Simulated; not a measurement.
# Quasi-harmonic thermodynamics of BaO (Fm-3m)

Wanted: α(T), C_P(T) and B(T) of BaO in the quasi-harmonic approximation.

Method: DFT LDA, scalar-relativistic, plane waves, PAW; PAW set soft_1.

The database entry behind the starting cell differs from later determinations by our own check (about 0.7 % short), so it need not match the best structure at ambient conditions.

## (1) The structure

It takes space group Fm-3m (No. 225, cubic). Conventional cell: a = 5.500 Å, b = 5.500 Å, c = 5.500 Å, α = 90.00°, β = 90.00°, γ = 90.00°. Nearest to Ba lie 6 O at 2.75 Å. Nearest to O lie 6 Ba at 2.75 Å. Farther neighbours and most contacts between anions are not listed.

## (2) A first coarse run

A cheap single point shows whether the cell is a metal or an insulator and how far it is from rest; that sets the k-mesh and the occupations of what follows.

input.yaml reads:

```yaml
crystal:
  lattice:
    - [0.0, 2.75, 2.75]
    - [2.75, 0.0, 2.75]
    - [2.75, 2.75, 0.0]
  atoms:
    - { symbol: Ba, position: [0.0, 0.0, 0.0] }
    - { symbol: O, position: [0.5, 0.5, 0.5] }
kpoints:
  mp_grid: { grid: [6, 6, 6] }
hamiltonian:
  xc: lda
  pseudopotentials: { kind: paw, paw: { folder: soft_1 }, xc_functional: pbe }
scf:
  occupations: { method: gaussian, width: 0.1 }
  lower_state_search: "off"
output:
  forces: true
  stress: true
  eigenvalues: true
```

Run with:

```
$ dft run input.yaml --threads 8 --pin off --max-ram 16384MiB --backend cpu --events-out ev --progress --plain --runs-dir out
```

Numbers of over 12 decimals in the logs are rounded to 6 here.

Log:

```text
Engine: dft, aarch64-unknown-linux-gnu
Pseudopotentials: kind: paw
Pseudopotential: Ba, paw, valence charge 10, recommended cutoff 420 eV (normal), soft_1/Ba.paw
Pseudopotential: O, paw, valence charge 6, recommended cutoff 420 eV (normal), soft_1/O.paw
Functional definition: SPW92
  exchange = slater_x
  correlation = pw_c
Crystal: 2 atoms, lattice volume = 41.594 Å³
Basis set: ecut = 420 eV, 869 PW (Γ)
Bands: 12, of which v1, the nominal top of the filled ones, is band 8 counted from 1 (7 counted from 0)
Symmetry: 48 space group operations
Space group: Fm-3m (ITA 225), of the structure as read, at distance tolerance 3.5e-5 Å
k-points: 16 of 216
Non-local potential: Ba, projectors of the file, l = 0: 3, l = 1: 2, l = 2: 2, l = 3: 2
Non-local potential: O, projectors of the file, l = 0: 2, l = 1: 2, l = 2: 1
PAW form: soft (Blöchl's): semilocal exchange-correlation on the pseudo side does not see the compensation charge
PAW frozen core: Ba, regenerated for the run's functional, and the local potential with it (the file was generated under x = pbe(κ = 0.804, μ = 0.219515), c = pbe(β = 0.066725))
PAW frozen core: O, regenerated for the run's functional, and the local potential with it (the file was generated under x = pbe(κ = 0.804, μ = 0.219515), c = pbe(β = 0.066725))
PAW one-centre angular grid: Ba, 194 points (default); XC on 64 Gauss nodes
PAW one-centre angular grid: O, 110 points (default); XC on 64 Gauss nodes
Initial density: superposition of atomic densities (chi_scale 0.1, normalization cell, long waves kept (reshape's long-wave potential 0.00 eV rms))
Initial wavefunctions: pseudopotential atomic-orbital guess
Functional: x = slater, c = lda
SCF iter   1: F=—  HF=-6338.493335 eV  |F-HF|=—  |Δ(HF+E_count)|=         —  Δρ=1.07e-1  dr2=4.26e0  ethr=3.10e-3  ⟨swp⟩=7.9  Hψ=1491  notcnv=0
preconditioner: auto → none  [insulator: Δε(μ)=0.601 eV  Ē_g=12.789 eV  σ=0.100 eV  W_gap=1.00  n_scr=14 (ndim 8)  ℏωp=21.5 eV  f_vac=0.000  D(μ)=0.00/eV (n_scr^D=0)  ε∞_Penn≈3.8]
SCF iter   2: F=—  HF=-6337.698685 eV  |F-HF|=—  |Δ(HF+E_count)|=   7.95e-1  Δρ=1.48e-2  dr2=7.32e-2  ethr=3.10e-3  ⟨swp⟩=3.0  Hψ=530  notcnv=0
SCF iter   3: F=—  HF=-6337.709341 eV  |F-HF|=—  |Δ(HF+E_count)|=   1.07e-2  Δρ=5.01e-3  dr2=9.48e-3  ethr=4.57e-4  ⟨swp⟩=2.2  Hψ=285  notcnv=0
SCF iter   4: F=—  HF=-6337.713512 eV  |F-HF|=—  |Δ(HF+E_count)|=   4.17e-3  Δρ=5.15e-4  dr2=1.55e-4  ethr=5.93e-5  ⟨swp⟩=1.0  Hψ=192  notcnv=0
SCF iter   5: F=—  HF=-6337.713554 eV  |F-HF|=—  |Δ(HF+E_count)|=   4.18e-5  Δρ=1.04e-4  dr2=3.22e-6  ethr=9.70e-7  ⟨swp⟩=2.2  Hψ=239  notcnv=0
SCF iter   6: F=—  HF=-6337.713554 eV  |F-HF|=—  |Δ(HF+E_count)|=   1.24e-7  Δρ=2.03e-5  dr2=1.01e-7  ethr=6.25e-10  ⟨swp⟩=7.2  Hψ=1138  notcnv=0
SCF iter   7: F=-6337.713554 eV  HF=-6337.713554 eV  |F-HF|=1.32e-9  |Δ(HF+E_count)|=   2.48e-8  Δρ=2.42e-6  dr2=1.69e-9  ethr=6.25e-10  ⟨swp⟩=4.0  Hψ=558  notcnv=0
SCF 1 converged in 7 iterations: F = -6337.713554 eV  dr2 = 1.69e-9
  greatest PAW one-centre occupation: 0.956 electrons in one spin orbital (limit 2), on the Ba atom at site 0 (counted from 0), in its partial waves of l = 0
SCF converged after 7 iterations
Free energy (F): -6337.713554 eV
Harris-Foulkes:  -6337.713554 eV  (|F-HF|=1.32e-9)
Internal energy: -6337.713554 eV  (E = F + TS)
E sigma→0 (E₀):  -6337.713554 eV
Fermi energy:    9.410064 eV
--- Per-component energies (eV) ---
  E_band       = -15.346131
  E_kinetic    = 327.620517
  E_local      = -579.299104  (includes V_loc(G=0)·N_el)
  E_nonlocal   = 150.727653
  E_hartree    = 197.182389
  E_xc         = -268.398303
  E_vxc        = -220.953964  (∫ρ·V_xc dr)
  E_paw        = -5178.491926  (= ΣΔE_a)
  E_vpaw       = -87.807743  (= ΣTr[D̂ρ^β])
  E_aug_tail   = 0.000771  (compensation charges beyond the density's cutoff)
  E_ewald      = -987.434990
  E_core_change = 0.379441  (= ΣΔE_core)
  E_smearing   = -0.000000  (= −TS)
  E_closure    = -0.000000  (closes the sum)
  Σ components = -6337.713554   (vs F -6337.713554, Δ=0.00e0)
--- Forces (eV/Å), atoms counted from 1 ---
  atom   1  Ba     0.00000000     0.00000000    -0.00000000
  atom   2  O      0.00000000    -0.00000000    -0.00000000
  max |Σ_I F_I| component: 3.39e-29 eV/Å
--- Stress (GPa, compression-positive) ---
       -2.849523       0.000000       0.000000
        0.000000      -2.849523       0.000000
        0.000000       0.000000      -2.849523
  P = ⅓ Tr σ = -2.8495 GPa (-28.495 kbar)
--- Band table (eV; the first three rows and the last of 16) ---
  k-point 0: bands = [... 4 lower, -1.6588, 7.9668, 7.9668, 7.9668, 11.9417, 13.1659, 13.1659, 13.1659]
  k-point 1: bands = [... 4 lower, -1.6917, 7.4370, 7.6565, 7.6565, 12.7457, 13.1462, 13.6408, 13.6408]
  k-point 2: bands = [... 4 lower, -1.7553, 6.6675, 7.1256, 7.1256, 12.9597, 14.8412, 14.8412, 15.1598]
  k-point 15: bands = [... 4 lower, -1.8689, 7.3034, 8.1944, 8.3620, 11.5966, 14.4461, 15.3037, 17.7671]
```

The job ended after 0.84 s (8 threads of Arm Neoverse V1, shared host; peak memory 0.29 GiB).

This step gave:

| Quantity | Value |
| --- | --- |
| pressure | -2.850 GPa |
| gap on the k-mesh | 1.828 eV |
| volume per atom | 20.80 Å³/atom |

The start is under -2.8 GPa at this level and looks like an insulator or semiconductor on this mesh.

## (3) Relaxation

The vibrations must be taken about the equilibrium of this functional, not about the starting cell, so the structure is relaxed.

input.yaml, the sections that differ from step 2:

```yaml
kpoints:
  mp_grid: { grid: [8, 8, 8] }
scf:
  occupations: { method: gaussian, width: 0.02 }
  lower_state_search: "off"
output:
  forces: true
  stress: true
  eigenvalues: true
  write_density: true
  write_potential: true
  elf: true
  volumetric_format: npy
relax:
  adjacent_minimum: "off"
  f_tol: 0.005
  max_steps: 80
  cell: { stress_tol: 0.05 }
# crystal, hamiltonian: as in step 2
```

Log:

```text
[...]
Crystal: 2 atoms, lattice volume = 41.594 Å³
Basis set: ecut = 420 eV, 869 PW (Γ)
Bands: 12, of which v1, the nominal top of the filled ones, is band 8 counted from 1 (7 counted from 0)
Symmetry: 48 space group operations
[...]
k-points: 29 of 512
[...]
SCF iter   1: F=—  HF=-6338.494628 eV  |F-HF|=—  |Δ(HF+E_count)|=         —  Δρ=1.07e-1  dr2=4.27e0  ethr=3.10e-3  ⟨swp⟩=8.6  Hψ=2852  notcnv=0
[...]
SCF iter   7: F=-6337.713768 eV  HF=-6337.713768 eV  |F-HF|=1.12e-9  |Δ(HF+E_count)|=   2.26e-8  Δρ=2.46e-6  dr2=1.49e-9  ethr=6.25e-10  ⟨swp⟩=9.1  Hψ=2440  notcnv=0
SCF 1 converged in 7 iterations: F = -6337.713768 eV  dr2 = 1.49e-9
[...]
relax step   1: F+E_penalty+E_count = -6337.71376770 eV  Δ(F+E_penalty+E_count) = +0.000e0 eV  max|allowed force component| = 1.012e-29 eV/Å  Δτ_max = 0.0000 Å  P = -2.848 GPa  Ω = 41.594 Å³  (7 SCF iters, dr2 threshold 1.00e-7 eV, accepted)
Crystal: 2 atoms, lattice volume = 37.279 Å³
Basis set: ecut = 420 eV, 725 PW (Γ)
[...]
iter 1 solved again at ethr=4.79e-5 eV; its pass at ethr=3.10e-3 eV (dr2=7.66e-3 eV) is discarded
[...]
SCF iter   6: F=-6337.671437 eV  HF=-6337.671437 eV  |F-HF|=9.09e-13  |Δ(HF+E_count)|=  1.60e-10  Δρ=1.71e-7  dr2=4.54e-12  ethr=4.40e-12  ⟨swp⟩=4.1  Hψ=1719  notcnv=0
the search or the solves at the SCF's close seem to have found levels that the self-consistency loop had missed (the run counts 1). By its estimate they hold under 1e-12 electrons; where the run keeps them, the occupations were computed again with them
SCF 2 converged in 6 iterations: F = -6337.671437 eV  dr2 = 4.54e-12
[...]
relax step   2: F+E_penalty+E_count = -6337.67143691 eV  Δ(F+E_penalty+E_count) = +4.233e-2 eV  max|allowed force component| = 8.677e-30 eV/Å  Δτ_max = 0.0000 Å  P = +7.672 GPa  Ω = 37.279 Å³  energy of the carried Pulay correction = +9.057e-3 eV  (6 SCF iters, dr2 threshold 2.00e-7 eV, rejected (line search))
Crystal: 2 atoms, lattice volume = 40.330 Å³
Basis set: ecut = 420 eV, 749 PW (Γ)
[...]
SCF iter   7: F=-6337.729267 eV  HF=-6337.729267 eV  |F-HF|=2.73e-12  |Δ(HF+E_count)|=  2.73e-12  Δρ=3.66e-8  dr2=4.40e-13  ethr=1.00e-12  ⟨swp⟩=5.2  Hψ=1264  notcnv=0
SCF 3 converged in 7 iterations: F = -6337.729267 eV  dr2 = 4.40e-13
relax step   3: F+E_penalty+E_count = -6337.72926691 eV  Δ(F+E_penalty+E_count) = -1.550e-2 eV  max|allowed force component| = 5.588e-30 eV/Å  Δτ_max = 0.0000 Å  P = -0.366 GPa  Ω = 40.330 Å³  energy of the carried Pulay correction = +2.553e-3 eV  (7 SCF iters, accepted)
[...]
relax step   4: F+E_penalty+E_count = -6337.72983136 eV  Δ(F+E_penalty+E_count) = -5.644e-4 eV  max|allowed force component| = 5.719e-30 eV/Å  Δτ_max = 0.0000 Å  P = +0.022 GPa  Ω = 40.150 Å³  energy of the carried Pulay correction = +2.924e-3 eV  (6 SCF iters, dr2 threshold 2.00e-7 eV, accepted)
[...]
relax step   5: F+E_penalty+E_count = -6337.72724769 eV  Δ(F+E_penalty+E_count) = +2.584e-3 eV  max|allowed force component| = 7.034e-30 eV/Å  Δτ_max = 0.0000 Å  P = -0.072 GPa  Ω = 40.150 Å³  stress off target by 7.17e-2 GPa  SCF on the basis re-selected at this cell (its energy is not comparable with the rows above)  (6 SCF iters)
[...]
relax step   6: F+E_penalty+E_count = -6337.72732051 eV  Δ(F+E_penalty+E_count) = -7.282e-5 eV  max|allowed force component| = 2.958e-30 eV/Å  Δτ_max = 0.0000 Å  P = -0.002 GPa  Ω = 40.118 Å³  energy of the carried Pulay correction = +6.543e-5 eV  (7 SCF iters, accepted)
[...]
SCF iter   6: F=-6337.727307 eV  HF=-6337.727307 eV  |F-HF|=1.82e-12  |Δ(HF+E_count)|=  3.64e-12  Δρ=7.39e-8  dr2=1.78e-12  ethr=1.00e-12  ⟨swp⟩=3.7  Hψ=1362  notcnv=0
SCF 7 converged in 6 iterations: F = -6337.727307 eV  dr2 = 1.78e-12
relax step   7: F+E_penalty+E_count = -6337.72730747 eV  Δ(F+E_penalty+E_count) = +1.304e-5 eV  max|allowed force component| = 8.086e-30 eV/Å  Δτ_max = 0.0000 Å  P = -0.004 GPa  Ω = 40.118 Å³  stress off target by 3.53e-3 GPa  SCF on the basis re-selected at this cell (its energy is not comparable with the rows above)  (6 SCF iters)
[...]
SCF converged after 6 iterations
Free energy (F): -6337.727307 eV
[...]
Internal energy: -6337.727307 eV  (E = F + TS)
E sigma→0 (E₀):  -6337.727307 eV
Fermi energy:    9.865851 eV
[...]
--- Stress (GPa, compression-positive) ---
       -0.003534      -0.000000       0.000000
       -0.000000      -0.003534      -0.000000
        0.000000      -0.000000      -0.003534
  P = ⅓ Tr σ = -0.0035 GPa (-0.035 kbar)
--- Band table (eV; the first three rows and the last of 29) ---
  k-point 0: bands = [... 4 lower, -1.0786, 8.3796, 8.3796, 8.3796, 12.6194, 13.6561, 13.6561, 13.6561]
  k-point 1: bands = [... 4 lower, -1.0991, 8.0422, 8.1788, 8.1788, 13.2369, 13.4538, 13.9373, 13.9373]
  k-point 2: bands = [... 4 lower, -1.1475, 7.4129, 7.7509, 7.7509, 13.2472, 14.7134, 14.7134, 14.8994]
  k-point 28: bands = [... 4 lower, -1.1359, 7.3860, 8.7523, 8.7523, 13.4028, 13.4028, 16.1711, 18.4421]
--- Relaxed structure (5 steps of the walk, 4 accepted, 2 SCFs on fresh bases) ---
  F+E_penalty+E_count = -6337.72730747 eV   max|allowed force component| = 8.086e-30 eV/Å   (the final SCF, on the basis selected at the relaxed cell)
  cell:  # Å, volume = 40.1183 Å³
    - [0, 2.717091, 2.717091]
    - [2.717091, 0, 2.717091]
    - [2.717091, 2.717091, 0]
  atoms:
    - { symbol: Ba, position: [0, 0, 0] }
    - { symbol: O, position: [0.5, 0.5, 0.5] }
```

Elapsed: 1.9 s, on 8 threads; peak memory 0.33 GiB; 10 s of CPU time.

The steps of the relaxation:

| step | energy less that of the first step (eV) | largest force component (eV/Å) | pressure (GPa) | volume (Å³) |
| --- | --- | --- | --- | --- |
| 1 | 0.0000 | 0.0000 | -2.85 | 41.59 |
| 2 | 0.0423 | 0.0000 | 7.67 | 37.28 |
| 3 | -0.0155 | 0.0000 | -0.37 | 40.33 |
| 4 | -0.0161 | 0.0000 | 0.02 | 40.15 |
| 5* | -0.0135 | 0.0000 | -0.07 | 40.15 |
| 6 | -0.0136 | 0.0000 | 0.00 | 40.12 |
| 7* | -0.0135 | 0.0000 | 0.00 | 40.12 |

Relaxation steps marked * repeat the geometry before them on a plane-wave basis chosen anew for their cell, so energy and pressure can jump there. Relaxation step 2 was tried and not accepted.

Forces are held to the 48 operations that the run works with; a distortion that breaks them can't arise in this run.

| conventional cell, symmetrised | before | after | change |
| --- | --- | --- | --- |
| a (Å) | 5.500 | 5.434 | -1.2 % |
| b (Å) | 5.500 | 5.434 | -1.2 % |
| c (Å) | 5.500 | 5.434 | -1.2 % |
| volume (Å³/atom) | 20.80 | 20.06 | -3.5 % |

The relaxed structure:

```xyz
2
Lattice="0.0000 2.7171 2.7171 2.7171 0.0000 2.7171 2.7171 2.7171 0.0000" Properties=species:S:1:pos:R:3 pbc="T T T"
Ba    0.0000    0.0000    0.0000
O     2.7171    2.7171    2.7171
```

This step gave:

```
pressure          : -0.003534 GPa
gap on the k-mesh : 1.687 eV
volume per atom   : 20.06 Å³/atom
```

Valence density in the ac plane of the conventional cell at fractional y = 0.000, with atoms of Ba and O within 0.2 Å of it. It is the smooth field of the valence electrons, not physical close to the nuclei.

Values in e/Å³, 15 rows by 15 columns, each cell a mean:
```
0.7 1.2 1.1 0.4 0.2 0.7 2.7 5.8 4.4 1.3 0.3 0.3 0.7 1.3 0.9
1.3 1.2 0.7 0.2 0.2 0.3 0.9 1.7 1.3 0.5 0.2 0.2 0.4 1.0 1.3
0.8 0.6 0.3 0.1 0.1 0.1 0.3 0.4 0.3 0.2 0.1 0.1 0.2 0.4 0.7
0.3 0.2 0.1 0.1 0.1 0.1 0.2 0.3 0.3 0.2 0.1 0.1 0.1 0.2 0.3
0.4 0.3 0.1 0.1 0.1 0.3 0.6 0.8 0.7 0.4 0.2 0.1 0.1 0.2 0.3
1.6 0.9 0.3 0.2 0.2 0.7 1.2 1.3 1.3 1.0 0.4 0.2 0.2 0.5 1.3
5.6 2.6 0.6 0.2 0.4 1.1 1.2 0.7 0.9 1.3 0.7 0.3 0.3 1.3 4.4
7.4 3.4 0.8 0.3 0.5 1.2 1.1 0.5 0.7 1.3 0.8 0.3 0.4 1.7 5.8
3.4 1.6 0.5 0.2 0.3 0.9 1.3 1.1 1.2 1.2 0.6 0.2 0.3 0.9 2.7
0.8 0.5 0.2 0.1 0.2 0.5 0.9 1.2 1.1 0.7 0.3 0.1 0.1 0.3 0.7
0.3 0.2 0.1 0.1 0.1 0.2 0.3 0.5 0.4 0.2 0.1 0.1 0.1 0.2 0.2
0.4 0.3 0.2 0.1 0.1 0.1 0.2 0.3 0.2 0.2 0.1 0.1 0.1 0.2 0.4
1.1 0.9 0.5 0.2 0.1 0.2 0.5 0.8 0.6 0.3 0.1 0.1 0.3 0.7 1.1
1.1 1.3 0.9 0.3 0.2 0.5 1.6 3.4 2.6 0.9 0.3 0.2 0.6 1.2 1.2
0.6 1.1 1.1 0.4 0.3 0.8 3.4 7.4 5.6 1.6 0.4 0.3 0.8 1.3 0.7
```
Columns run along a (5.4 Å), rows up along c (5.4 Å), edges of the conventional cell, whose origin can differ from the input's. Atoms in or near the plane, at fractional coordinates: Ba at (0.00, 0.00), Ba at (0.50, 0.50), O at (0.50, 0.00), O at (0.00, 0.50).

ELF in the ac plane of the conventional cell at fractional y = 0.000, with atoms of Ba and O within 0.2 Å of it. It is the smooth field of the valence electrons, not physical close to the nuclei.

Values, 15 rows by 15 columns, each cell a mean:
```
0.11 0.53 0.81 0.44 0.23 0.65 0.77 0.61 0.71 0.77 0.40 0.24 0.70 0.73 0.24
0.68 0.82 0.76 0.32 0.17 0.53 0.75 0.78 0.78 0.67 0.31 0.17 0.58 0.83 0.73
0.71 0.66 0.44 0.13 0.09 0.25 0.39 0.44 0.42 0.32 0.14 0.08 0.30 0.58 0.70
0.25 0.21 0.12 0.05 0.05 0.12 0.20 0.24 0.23 0.17 0.08 0.04 0.08 0.17 0.24
0.42 0.37 0.24 0.09 0.14 0.44 0.65 0.70 0.68 0.56 0.28 0.08 0.14 0.31 0.40
0.77 0.74 0.52 0.17 0.33 0.76 0.82 0.69 0.74 0.82 0.56 0.17 0.32 0.67 0.77
0.62 0.78 0.63 0.22 0.46 0.81 0.52 0.12 0.27 0.74 0.68 0.23 0.42 0.78 0.71
0.47 0.76 0.66 0.23 0.48 0.79 0.37 0.03 0.12 0.69 0.70 0.24 0.44 0.78 0.61
0.76 0.79 0.60 0.20 0.42 0.80 0.68 0.37 0.52 0.82 0.65 0.20 0.39 0.75 0.77
0.67 0.61 0.39 0.12 0.25 0.65 0.80 0.79 0.81 0.76 0.44 0.12 0.25 0.53 0.65
0.24 0.20 0.13 0.05 0.08 0.25 0.42 0.48 0.46 0.33 0.14 0.05 0.09 0.17 0.23
0.46 0.40 0.24 0.07 0.05 0.12 0.20 0.23 0.22 0.17 0.09 0.05 0.13 0.32 0.44
0.79 0.79 0.63 0.24 0.13 0.39 0.60 0.66 0.63 0.52 0.24 0.12 0.44 0.76 0.81
0.40 0.70 0.79 0.40 0.20 0.61 0.79 0.76 0.78 0.74 0.37 0.21 0.66 0.82 0.53
0.03 0.40 0.79 0.46 0.24 0.67 0.76 0.47 0.62 0.77 0.42 0.25 0.71 0.68 0.11
```
Columns run along a (5.4 Å), rows up along c (5.4 Å), edges of the conventional cell, whose origin can differ from the input's. Atoms in or near the plane, at fractional coordinates: Ba at (0.00, 0.00), Ba at (0.50, 0.50), O at (0.50, 0.00), O at (0.00, 0.50).

Electrostatic potential energy in the ac plane of the conventional cell at fractional y = 0.000, with atoms of Ba and O within 0.2 Å of it. With pseudopotentials it is smooth inside the atoms' cores, unlike the true potential.

Ten even steps from '_' (-54 eV) to '@' (13 eV), each cell a mean:
```
__..++%%@@@@++--==##@@@@**--__
::==##%%@@@@%%####@@@@@@%%++--
**##%%@@@@@@@@@@@@@@@@@@@@%%**
@@@@@@@@@@@@@@@@@@@@@@@@@@@@@@
@@@@@@@@@@%%##**##%%@@@@@@@@@@
##@@@@@@%%##==::--++%%@@@@@@##
--++@@@@%%++..____--##@@@@##==
::++@@@@%%==______::**@@@@##--
==##@@@@%%++::__..==##@@@@%%++
@@@@@@@@@@##++==++##%%@@@@@@@@
@@@@@@@@@@@@%%%%%%%%@@@@@@@@@@
%%%%@@@@@@@@@@@@@@@@@@@@@@%%%%
==**%%@@@@@@@@@@@@@@@@@@%%##++
__::**%%@@@@##++++@@@@@@##==..
____==%%@@@@==::--##@@@@**::__
```
Columns run along a (5.4 Å; values clipped at the 3rd and 97th percentile), rows up along c (5.4 Å), edges of the conventional cell, whose origin can differ from the input's. Atoms in or near the plane, at fractional coordinates: Ba at (0.00, 0.00), Ba at (0.50, 0.50), O at (0.50, 0.00), O at (0.00, 0.50).

The relaxation ends with a pressure of 0.00 GPa.

## (4) Relaxing to small residual forces and stress

The thresholds are tightened for a last relaxation ahead of the phonons, and where mesh or smearing change with them the cell follows.

input.yaml, the sections that differ from step 3:

```yaml
crystal:
  lattice:
    - [0.0, 2.7170914825, 2.7170914825]
    - [2.7170914825, 0.0, 2.7170914825]
    - [2.7170914825, 2.7170914825, 0.0]
  atoms:
    - { symbol: Ba, position: [0.0, 0.0, 0.0] }
    - { symbol: O, position: [0.5, 0.5, 0.5] }
scf:
  occupations: { method: fixed }
  lower_state_search: "off"
output:
  forces: true
  stress: true
  eigenvalues: true
relax:
  adjacent_minimum: "off"
  f_tol: 0.001
  max_steps: 60
  cell: { stress_tol: 0.01 }
# kpoints, hamiltonian: as in step 3
```

Log:

```text
[...]
Crystal: 2 atoms, lattice volume = 40.118 Å³
Basis set: ecut = 420 eV, 749 PW (Γ)
Bands: 12, of which v1, the nominal top of the filled ones, is band 8 counted from 1 (7 counted from 0)
Symmetry: 48 space group operations
[...]
k-points: 29 of 512
[...]
k-point 28: bands = [... 4 lower, -1.1359, 7.3860, 8.7523, 8.7523, 13.4028, 13.4028, 16.1711, 18.4421]
--- Relaxed structure (1 steps of the walk, 1 accepted, 1 SCFs on fresh bases) ---
[...]
cell:  # Å, volume = 40.1183 Å³
    - [0.0, 2.7170914825, 2.7170914825]
    - [2.7170914825, 0.0, 2.7170914825]
    - [2.7170914825, 2.7170914825, 0.0]
  atoms:
    - { symbol: Ba, position: [0.0, 0.0, 0.0] }
    - { symbol: O, position: [0.5, 0.5, 0.5] }
[key lines of the parts left out:]
SCF converged after 6 iterations
Free energy (F): -6337.727307 eV
Fermi energy:    9.022593 eV
P = ⅓ Tr σ = -0.0035 GPa (-0.035 kbar)
```

It took 0.64 s on 8 threads; peak memory 0.31 GiB.

Little changed from the start: no atom moved by 0.005 Å and no cell edge by 0.1 %.

Numbers from this step:

| Item | Value |
| --- | --- |
| pressure | -0.003528 GPa |

The residual pressure is -0.0035 GPa, small enough for phonons.

(Continued in part 2 of 2.)

[Logs are printed without paths, hosts, clocks, repeated set-up lines and the standing remarks that a program may print on its own settings, such as how far it seeks lower states.]

[Hosts, paths, dates, database ids (printed as entryN), source tags and the programs' standing remarks are cut or masked in the printed files.]

[A step with changed settings may run another functional than the one named; its input shows which.]
